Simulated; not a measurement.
# Charge state 0 of Cd_i (6-fold void) in CdSe (P6_3mc), part 2 of 2

Wanted: the geometry of Cd_i (6-fold void) at charge 0 in CdSe (P6_3mc), and the states that it brings. We take a cell of 72 host atoms with 1 Cd put in.

Plane-wave PAW DFT, r2SCAN; relaxation and single points of a defect supercell.

So far: Starting point; Geometry, r2SCAN.

## Step 3: Single point on the relaxed structure

Level of this step: plane-wave PAW DFT, r2SCAN; single point of a neutral defect supercell on the structure relaxed with r2SCAN; PAW set soft_1.

The relaxed structure is kept and the sampling changed to a 2×2×2 shifted mesh. This run also reports how far each state near the gap is spread, and the spin density at the nuclei.

The sampling is now a 2×2×2 shifted mesh.

q0_M2.point/input.yaml reads:

```yaml
crystal:
  checkpoint: "../q0_M2.relax.run"
  host: checkpoint
basis:
  ecutwfc: 500
  xc_grid: 2
hamiltonian:
  xc: r2scan
  pseudopotentials: { kind: paw, paw: { folder: soft_1 } }
kpoints:
  mp_grid: { grid: [2, 2, 2], shift: [0.5, 0.5, 0.5] }
magnetization:
  spin_polarized: true
  initial_magnetization: 2
  spin_locking: { lock_magnetization: hard }
scf:
  occupations: { method: fermi_dirac, width: 0.01 }
  max_iter: 60
output:
  forces: true
  eigenvalues: true
  charged_corrections:
    epsilon: [8.02, 8.02, 8.09]
    static_epsilon: [11.43, 11.43, 12.09]
    defect_position: [0.278183, 0.721817, 0.094]
  eigenstates: { localisation: true }
  populations: true
  efg: {}
  band_densities: [{ bands: [v1, v1] }, { bands: [c1, c1] }]
  write_density: true
  write_potential: true
  volumetric_format: npy
checkpoint:
  read: "../q0_M2.relax.run"
  write: "../q0_M2.point.run"
  compress: false
  write_wavefunctions: false
  write_every: 100000
```

The run is started by

```sh
$ dft run input.yaml --threads 6 --pin off --max-ram 37683MiB --backend cuda --events-out ev --progress --plain --runs-dir out
```

Numbers of over 12 decimals in the logs are rounded to 6 here.

The log of the run:

```text
[...]
crystal.checkpoint: the structure is that of <dir>, a `relax` run, at its step 9: its result, under r2scan at a charge of 0 e; 73 atoms read, 0 with a starting moment; crystal.structure_sha256 for this input is
Cd: output.efg is read without spin–orbit coupling, which moves field gradients at and beside such atoms by some per cent and up to a factor of two; PAW files take it under magnetization.noncollinear and magnetization.spin_orbit
[...]
concurrent solve slots: 4 of 6 are kept, ahead of what memory takes: no pass of the eigensolver takes more rounds on 4
[...]
GPU FFT provider: cuFFT
GPU libraries: cuBLAS 13.8.2, cuFFT 12.4.0, cuSOLVER 12.3.4
Crystal: 73 atoms, lattice volume = 2079.577 Å³
Basis set: ecut = 500 eV, 52785 PW (Γ), exchange–correlation on 192×192×216 points (8 copies of the dense FFT grid, shifted against one another)
Bands: 791, of which v1, the nominal top of the filled ones, is band 658 counted from 1 (657 counted from 0)
Symmetry: 1 space group operations
[...]
k-points: 4 of 8 (time reversal used)
[...]
Stability of the state it starts from, as read at its close in the collinear treatment: not read, because the mixer in use, unlike msr1, does not test its closes by its own steps (another_mixer); its run was given moments
Starting moments: Σ|m| = 2 μB on 73 of 73 sites; this step starts from the density that it was given
[...]
GPU buffer pool allocated for 995328 grid points (all kernels)
[...]
SCF iter  11: F=-503190.499117 eV  HF=-503190.499117 eV  |F-HF|=2.72e-8  |Δ(HF+E_count)|=   7.62e-8  Δρ=4.21e-7 (↑4.18e-7 ↓4.21e-7)  dr2=1.13e-8  dr2_τ=4.99e-11  dr2_m=2.36e-10  M=2.000 μB ∫|m|=2.099 μB  ethr=2.83e-12  ⟨swp⟩=10.0  Hψ=41221  notcnv=0
SCF 1 converged in 11 iterations: F = -503190.499117 eV  dr2 = 1.13e-8
[...]
this state was not tested for a lower state beside it, because the mixer in use, unlike msr1, does not test its closes by its own steps (another_mixer; see scf.mixing.algorithm and scf.lower_state_search)
SCF converged after 11 iterations
Magnetization: 2.0000 μB (659.0000 up, 657.0000 down)
Absolute magnetization: 2.0901 μB (∫|ρ↑−ρ↓|, with the PAW one-centre terms)
[...]
Per-site moments (μB) at R_I (Å): [(0.00656922, 1.090494), (0.00546074, 1.093270), (0.00929529, 1.083805), [... 70 left out ...]
Free energy (F): -503190.499117 eV
[...]
Internal energy: -503190.499117 eV  (E = F + TS)
E sigma→0 (E₀):  -503190.499117 eV
Fermi energy:    8.761189 (↑ 9.340227, ↓ 7.545893) eV
[...]
--- Forces (eV/Å), atoms counted from 1 ---
  atom   1  Cd     0.01565611    -0.02737770     0.02587550
  atom   2  Cd    -0.02592781     0.00744260     0.01734315
  [... 6 atoms left out ...]
  atom   9  Cd     0.01101072    -0.01232774     0.02352541
  [... 1 atom left out ...]
  atom  11  Se     0.04635109     0.00556388    -0.05537278
  [... 4 atoms left out ...]
  atom  16  Se    -0.01524910     0.02391931    -0.01017628
  [... 1 atom left out ...]
  atom  18  Cd    -0.01642760    -0.00143457     0.00268574
  [... 5 atoms left out ...]
  atom  24  Se     0.00366205     0.00387955     0.00316245
  [... 10 atoms left out ...]
  atom  35  Se    -0.01590714     0.00539812    -0.04544437
  [... 5 atoms left out ...]
  atom  41  Cd     0.01268004     0.00349327     0.01203812
  [... 1 atom left out ...]
  atom  43  Se     0.01422636    -0.00827926    -0.02297159
  [... 4 atoms left out ...]
  atom  48  Se    -0.04158535    -0.00399547     0.00895632
  [... 24 atoms left out ...]
  atom  73  Cd     0.00109117    -0.00204619     0.02154814
  max |Σ_I F_I| component: 1.14e-3 eV/Å
--- PAW observables at the nuclei: V_zz in 10²¹ V/m², potentials from the cell's mean, atoms counted from 1 ---
  [... 16 lines on atoms farther from the defect left out ...]
  atom   9  Cd V_zz =    -7.097829   η = 0.6047   by run symmetry: allowed
            electrostatic potential = -7704.074274 V   contact ρ = 1092718.566022 e/Å³   contact ρ_s (e/Å³): all electrons +1.246268, valence +1.256753
  [... 2 lines on atoms farther from the defect left out ...]
  atom  11  Se V_zz =    +6.509544   η = 0.0773   by run symmetry: allowed
[...]
atom  16  Se V_zz =    -2.654301   η = 0.0683   by run symmetry: allowed
[...]
atom  18  Cd V_zz =    -4.413310   η = 0.5583   by run symmetry: allowed
[...]
atom  24  Se V_zz =    -2.398470   η = 0.1084   by run symmetry: allowed
[...]
atom  35  Se V_zz =    +6.441770   η = 0.0863   by run symmetry: allowed
[...]
atom  41  Cd V_zz =    -6.831386   η = 0.6859   by run symmetry: allowed
[...]
atom  43  Se V_zz =    +6.496204   η = 0.0414   by run symmetry: allowed
[...]
atom  48  Se V_zz =    -2.568143   η = 0.1729   by run symmetry: allowed
[...]
atom  73  Cd V_zz =    +2.446726   η = 0.2411   by run symmetry: allowed
[...]
--- Band table (eV; the first three rows and the last of 8) ---
[...]
[... further k-points left out ...]
--- Löwdin populations: 73 sites ---
  site symbol       q [e]    m [muB]
     0     Cd     18.7469     0.0176
     1     Cd     18.7489     0.0182
  [... 6 atoms left out ...]
     8     Cd     18.7744     0.0171
  [... 1 atom left out ...]
    10     Se     17.0956     0.0642
  [... 4 atoms left out ...]
    15     Se     17.0842     0.0431
  [... 1 atom left out ...]
    17     Cd     18.7657     0.0181
  [... 5 atoms left out ...]
    23     Se     17.0855     0.0452
  [... 10 atoms left out ...]
    34     Se     17.0949     0.0657
  [... 5 atoms left out ...]
    40     Cd     18.7736     0.0169
  [... 1 atom left out ...]
    42     Se     17.0950     0.0637
  [... 4 atoms left out ...]
    47     Se     17.0840     0.0420
  [... 24 atoms left out ...]
    72     Cd     19.2090     0.4856
  spilling = 0.004994 (of n_electrons = 1316.000000)
--- Band densities, each state counted as filled ---
  window                                       electrons  max residual (eV)  cut levels
  bands: [v1, v1]                    1.000000 + 1.000000             3.9e-4           0
  bands: [c1, c1]                    1.000000 + 1.000000             4.6e-4           0
```

It took 77 s on 1 × NVIDIA H100 80GB HBM3 with 6 threads of AMD EPYC 7R13 (Zen 3), shared host; peak memory 8.8 GiB.

In the SCF lines HF is the Harris–Foulkes energy and dr2 the Hartree energy of the density residual, in eV; the loop may stop once dr2 is under the threshold and the program's other checks hold. Hψ counts applications of the Hamiltonian.

Under r2SCAN at a 2×2×2 shifted mesh the largest force component on this structure is 0.06 eV/Å.

States next to the filling edge at the first k-point, on the run's own zero (eigenstates.tsv). The participation number counts the atoms that a state is spread over, of 73; bands count from 0.

| spin | band | energy (eV) | occupation | participation | largest share on | share |
| --- | --- | --- | --- | --- | --- | --- |
| down | 651 | 6.375 | 1.00 | 45.3 | Se51 | 0.04 |
| down | 652 | 6.402 | 1.00 | 43.5 | Se23 | 0.04 |
| down | 653 | 6.416 | 1.00 | 48.0 | Se39 | 0.04 |
| down | 654 | 6.426 | 1.00 | 46.0 | Se63 | 0.04 |
| down | 655 | 6.570 | 1.00 | 49.3 | Se52 | 0.03 |
| down | 656 | 6.619 | 1.00 | 46.9 | Se55 | 0.04 |
| down | 657 | 8.613 | 0.00 | 9.7 | Cd73 | 0.28 |
| down | 658 | 9.235 | 0.00 | 64.3 | Cd73 | 0.05 |
| down | 659 | 9.673 | 0.00 | 58.9 | Cd34 | 0.04 |
| down | 660 | 9.738 | 0.00 | 60.5 | Cd10 | 0.03 |
| down | 661 | 9.945 | 0.00 | 55.3 | Cd18 | 0.04 |
| up | 653 | 6.400 | 1.00 | 47.3 | Se39 | 0.04 |
| up | 654 | 6.412 | 1.00 | 45.3 | Se63 | 0.04 |
| up | 655 | 6.554 | 1.00 | 48.8 | Se52 | 0.03 |
| up | 656 | 6.605 | 1.00 | 46.2 | Se55 | 0.04 |
| up | 657 | 8.200 | 1.00 | 8.2 | Cd73 | 0.31 |
| up | 658 | 9.169 | 1.00 | 70.3 | Cd73 | 0.03 |
| up | 659 | 9.619 | 0.00 | 55.2 | Cd34 | 0.04 |
| up | 660 | 9.694 | 0.00 | 60.4 | Cd33 | 0.04 |
| up | 661 | 9.890 | 0.00 | 51.5 | Cd18 | 0.04 |
| up | 662 | 9.984 | 0.00 | 48.3 | Cd9 | 0.06 |
| up | 663 | 10.086 | 0.00 | 59.3 | Cd73 | 0.04 |

Under r2SCAN at the first k-point of a 2×2×2 shifted mesh, the highest filled state is spin up, spread over 70 of 73 atoms, and the lowest empty one, 0.56 eV below it, is spin down, spread over 10 of 73 atoms.

Valence electrons by atom (Löwdin), nearest atoms first, with the excess over far atoms of the same element, which can also hold differences between inequivalent host sites (the log counts sites from 0):

| atom | distance from the centre (Å) | electrons | excess |
| --- | --- | --- | --- |
| Cd73 | 1.22 | 19.209 | 0.461 |
| Se43 | 2.57 | 17.095 | 0.007 |
| Se24 | 2.58 | 17.085 | -0.003 |
| Se11 | 2.59 | 17.096 | 0.008 |
| Cd18 | 2.66 | 18.766 | 0.018 |
| Cd41 | 2.68 | 18.774 | 0.026 |
| Cd9 | 2.69 | 18.774 | 0.027 |
| Se16 | 3.98 | 17.084 | -0.004 |

The largest moments in the atoms' spheres: Cd73 0.24, Se35 0.05, Se43 0.05, Se11 0.05, Se24 0.04, Se16 0.04 μB.

Isotropic hyperfine couplings from the contact spin densities (Fermi contact term with core polarisation, no dipolar part), the largest:

| atom | isotope | distance from the centre (Å) | contact spin density (e/Å³) | A (MHz) |
| --- | --- | --- | --- | --- |
| Cd73 | 111Cd | 1.22 | 57.6 | -4060.0 |
| Cd26 | 111Cd | 5.12 | 3.72 | -262.7 |
| Cd58 | 111Cd | 5.14 | 3.57 | -252.1 |
| Cd34 | 111Cd | 6.72 | 3.07 | -216.5 |
| Se43 | 77Se | 2.57 | 2.70 | 171.1 |
| Se11 | 77Se | 2.59 | 2.63 | 167.1 |
| Se35 | 77Se | 4.01 | 2.51 | 159.5 |
| Se16 | 77Se | 3.98 | 2.16 | 136.9 |
| Cd10 | 111Cd | 4.07 | 1.87 | -131.9 |
| Cd42 | 111Cd | 4.07 | 1.87 | -131.7 |

Spin density in the ab plane at fractional z = 0.094, through the centre, with atoms of Cd within 0.45 Å of it.

Ten even steps from '0' (-0.15 × 1e-2 e/Å³) to '9' (4.31 × 1e-2 e/Å³), each cell a mean:
```
0000000000000000000000000000000000000
0000000000000000000000000000000000000
0000000000000000000000000000000000000
0000000000000000000000000000000000000
0000000000001111110000000000000000000
0000000000235676531000000000000000000
0000000013673148731000000000000000000
0000000037519218520000000000000000000
0000000157103175100000000000000000000
0000000158756630000000000000000000000
0000000135653100000000000000000000000
0000000011110000000000000000000000000
0000000000000000000000000000000000000
0000000000000000000000000000000000000
0000000000000000000000000000000000000
0000000000000000000000000000000000000
0000000000000000000000000000000000000
0000000000000000000000000000000000000
0000000000000000000000000000000000000
0000000000000000000000000000000000000
0000000000000000000000000000000000000
0000000000000000000000000000000000000
0000000000000000000000000000000000000
0000000000000000000000000000000000000
```
Columns run along a (13.0 Å), rows up along b (13.0 Å). Atoms in or near the plane, at fractional coordinates: Cd at (0.33, 0.67).

Electrostatic potential energy in the ab plane at fractional z = 0.094, through the centre, with atoms of Cd within 0.45 Å of it. With pseudopotentials it is smooth inside the atoms' cores, unlike the true potential.

Ten even steps from '0' (5 eV) to '9' (12 eV), each cell a mean:
```
9998767789999998776789999999876788999
9875335789999986434689999986433578999
8742135799999864235789999864113689999
8643468999998754457899999764346899999
8777889999987544578999999877789999999
9999999998742000368899999999999999999
9999999985100000158899999999999999999
9999998751000000268899999999998899999
9998776510000002567789999998766678999
9875445410000034445689999986423578999
8753245642224554235789999863113689999
8644567877777754457899998754346899999
8777889999998877789999999877789999999
9999999999999999999999999999999999999
9999999999999999999999999999999999999
9999999999999999999999999999999999999
9998767789999998766789999999876788999
9875335789999975334689999986433578999
8742125799999752114789999863113689999
8643468999998743357899999753346899999
8777789999998776789999999876788999999
9999999999999989999999999989999999999
9999999999999999999999999999999999999
9999999999999999998899999999999899999
```
Columns run along a (13.0 Å; values clipped at the 3rd and 97th percentile), rows up along b (13.0 Å). Atoms in or near the plane, at fractional coordinates: Cd at (0.33, 0.67).

Valence density in the ab plane at fractional z = 0.094, through the centre, with atoms of Cd within 0.45 Å of it. It is the smooth field of the valence electrons, not physical close to the nuclei.

Values in e/Å³, 13 rows by 16 columns, each cell a mean:
```
 0  0  0  0  0  0  0  0  0  0  0  0  0  0  0  0
 0  0  0  0  0  0  0  0  0  0  0  0  0  0  0  0
 0  0  0  0  0  0  0  0  0  0  0  0  0  0  0  0
 0  0  0  0  1  5  2  0  0  0  0  0  0  0  0  0
 0  0  0  0  4 13  1  0  0  0  0  0  0  0  0  0
 0  0  0  0  1  0  0  0  0  0  0  0  0  0  0  0
 0  0  0  0  0  0  0  0  0  0  0  0  0  0  0  0
 0  0  0  0  0  0  0  0  0  0  0  0  0  0  0  0
 0  0  0  0  0  0  0  0  0  0  0  0  0  0  0  0
 0  0  0  0  0  0  0  0  0  0  0  0  0  0  0  0
 0  0  0  0  0  0  0  0  0  0  0  0  0  0  0  0
 0  0  0  0  0  0  0  0  0  0  0  0  0  0  0  0
 0  0  0  0  0  0  0  0  0  0  0  0  0  0  0  0
```
Columns run along a (13.0 Å), rows up along b (13.0 Å). Atoms in or near the plane, at fractional coordinates: Cd at (0.33, 0.67).

From the caveats of place-levels on the r2SCAN run of this state at a 2×2×2 shifted mesh, each cut to its opening words:

- charge 0 (2 μB): its moments are held at its close (magnetization.spin_locking), by a field of 0.411 eV a Bohr magneton, and its energy and levels are of the state that this [...]
- charge 0 (2 μB): flagged: stability check not made

## Step 4: Outcome

| Quantity | Value |
| --- | --- |
| charge | 0 |
| total moment | 2.00 μB, locked in the input |
| energy over the lowest state of this charge, uncorrected | 0.66 eV |
| energy gained in the first finished relaxation of this state as set up | 2.58 eV, from the start as set up |
| largest displacement from the places given at the start | 1.22 Å |
| neighbours of Cd73 | Se 2.85, Se 2.86, Se 2.87, Cd 3.00, Cd 3.01, Cd 3.01 Å |
| highest filled state at the first k-point | spin up, spread over 70 of 73 atoms |
| lowest empty state at the first k-point | 0.56 eV below it, spin down, spread over 10 of 73 atoms |

What this shows: At charge 0 the cell relaxes by 2.58 eV from its start (a figure that depends in part on that start) in its first finished relaxation; after the last one (r2SCAN) atoms stand up to 1.22 Å from the places given at the start; at the first k-point the highest filled state is spread over 70 of 73 atoms and the lowest empty one lies 0.56 eV below it. place-levels (r2SCAN) holds charge 0 at 0 μB (lowest) and 2 μB (0.66 eV over the lowest), and puts (+1/0) at 1.32 eV (with band filling) (no change of the lowest state) and (0/−1) at 1.11 eV (with band filling) (no change of the lowest state) above the valence top, with a gap of 1.10 eV. Another run of this charge, with another spin or start, lies 0.66 eV lower under r2SCAN at a 2×2×2 shifted mesh, so this is not the ground state. The energy fell by 2.584 eV from the randomly displaced start; against the sites as typed, Cd73 ends farthest off, by 1.22 Å, once the mean shift is taken out. Cd73 ends 1.22 Å from where it was put, so the defect's name tells the start alone. Under r2SCAN the spin or a carrier reads as spread out; as far as it is, those hyperfine couplings shrink as the cell grows and aren't those of a centre alone. What this leaves open: r2SCAN makes the gap too small and tends to spread out bound carriers; spin–orbit coupling, which can matter with heavy atoms, is left out.

[Logs are printed without paths, hosts, clocks, repeated set-up lines and the standing remarks that a program may print on its own settings, such as how far it seeks lower states.]

[Hosts, paths, dates, database ids (printed as entryN), source tags and the programs' standing remarks are cut or masked in the printed files.]

[A defect's name tells the site on which it was built; relaxed atoms can leave that site.]

[For some hosts the program warned that the k-mesh of the response run may be too coarse for force constants and the static dielectric constant; such warnings are not shown here.]
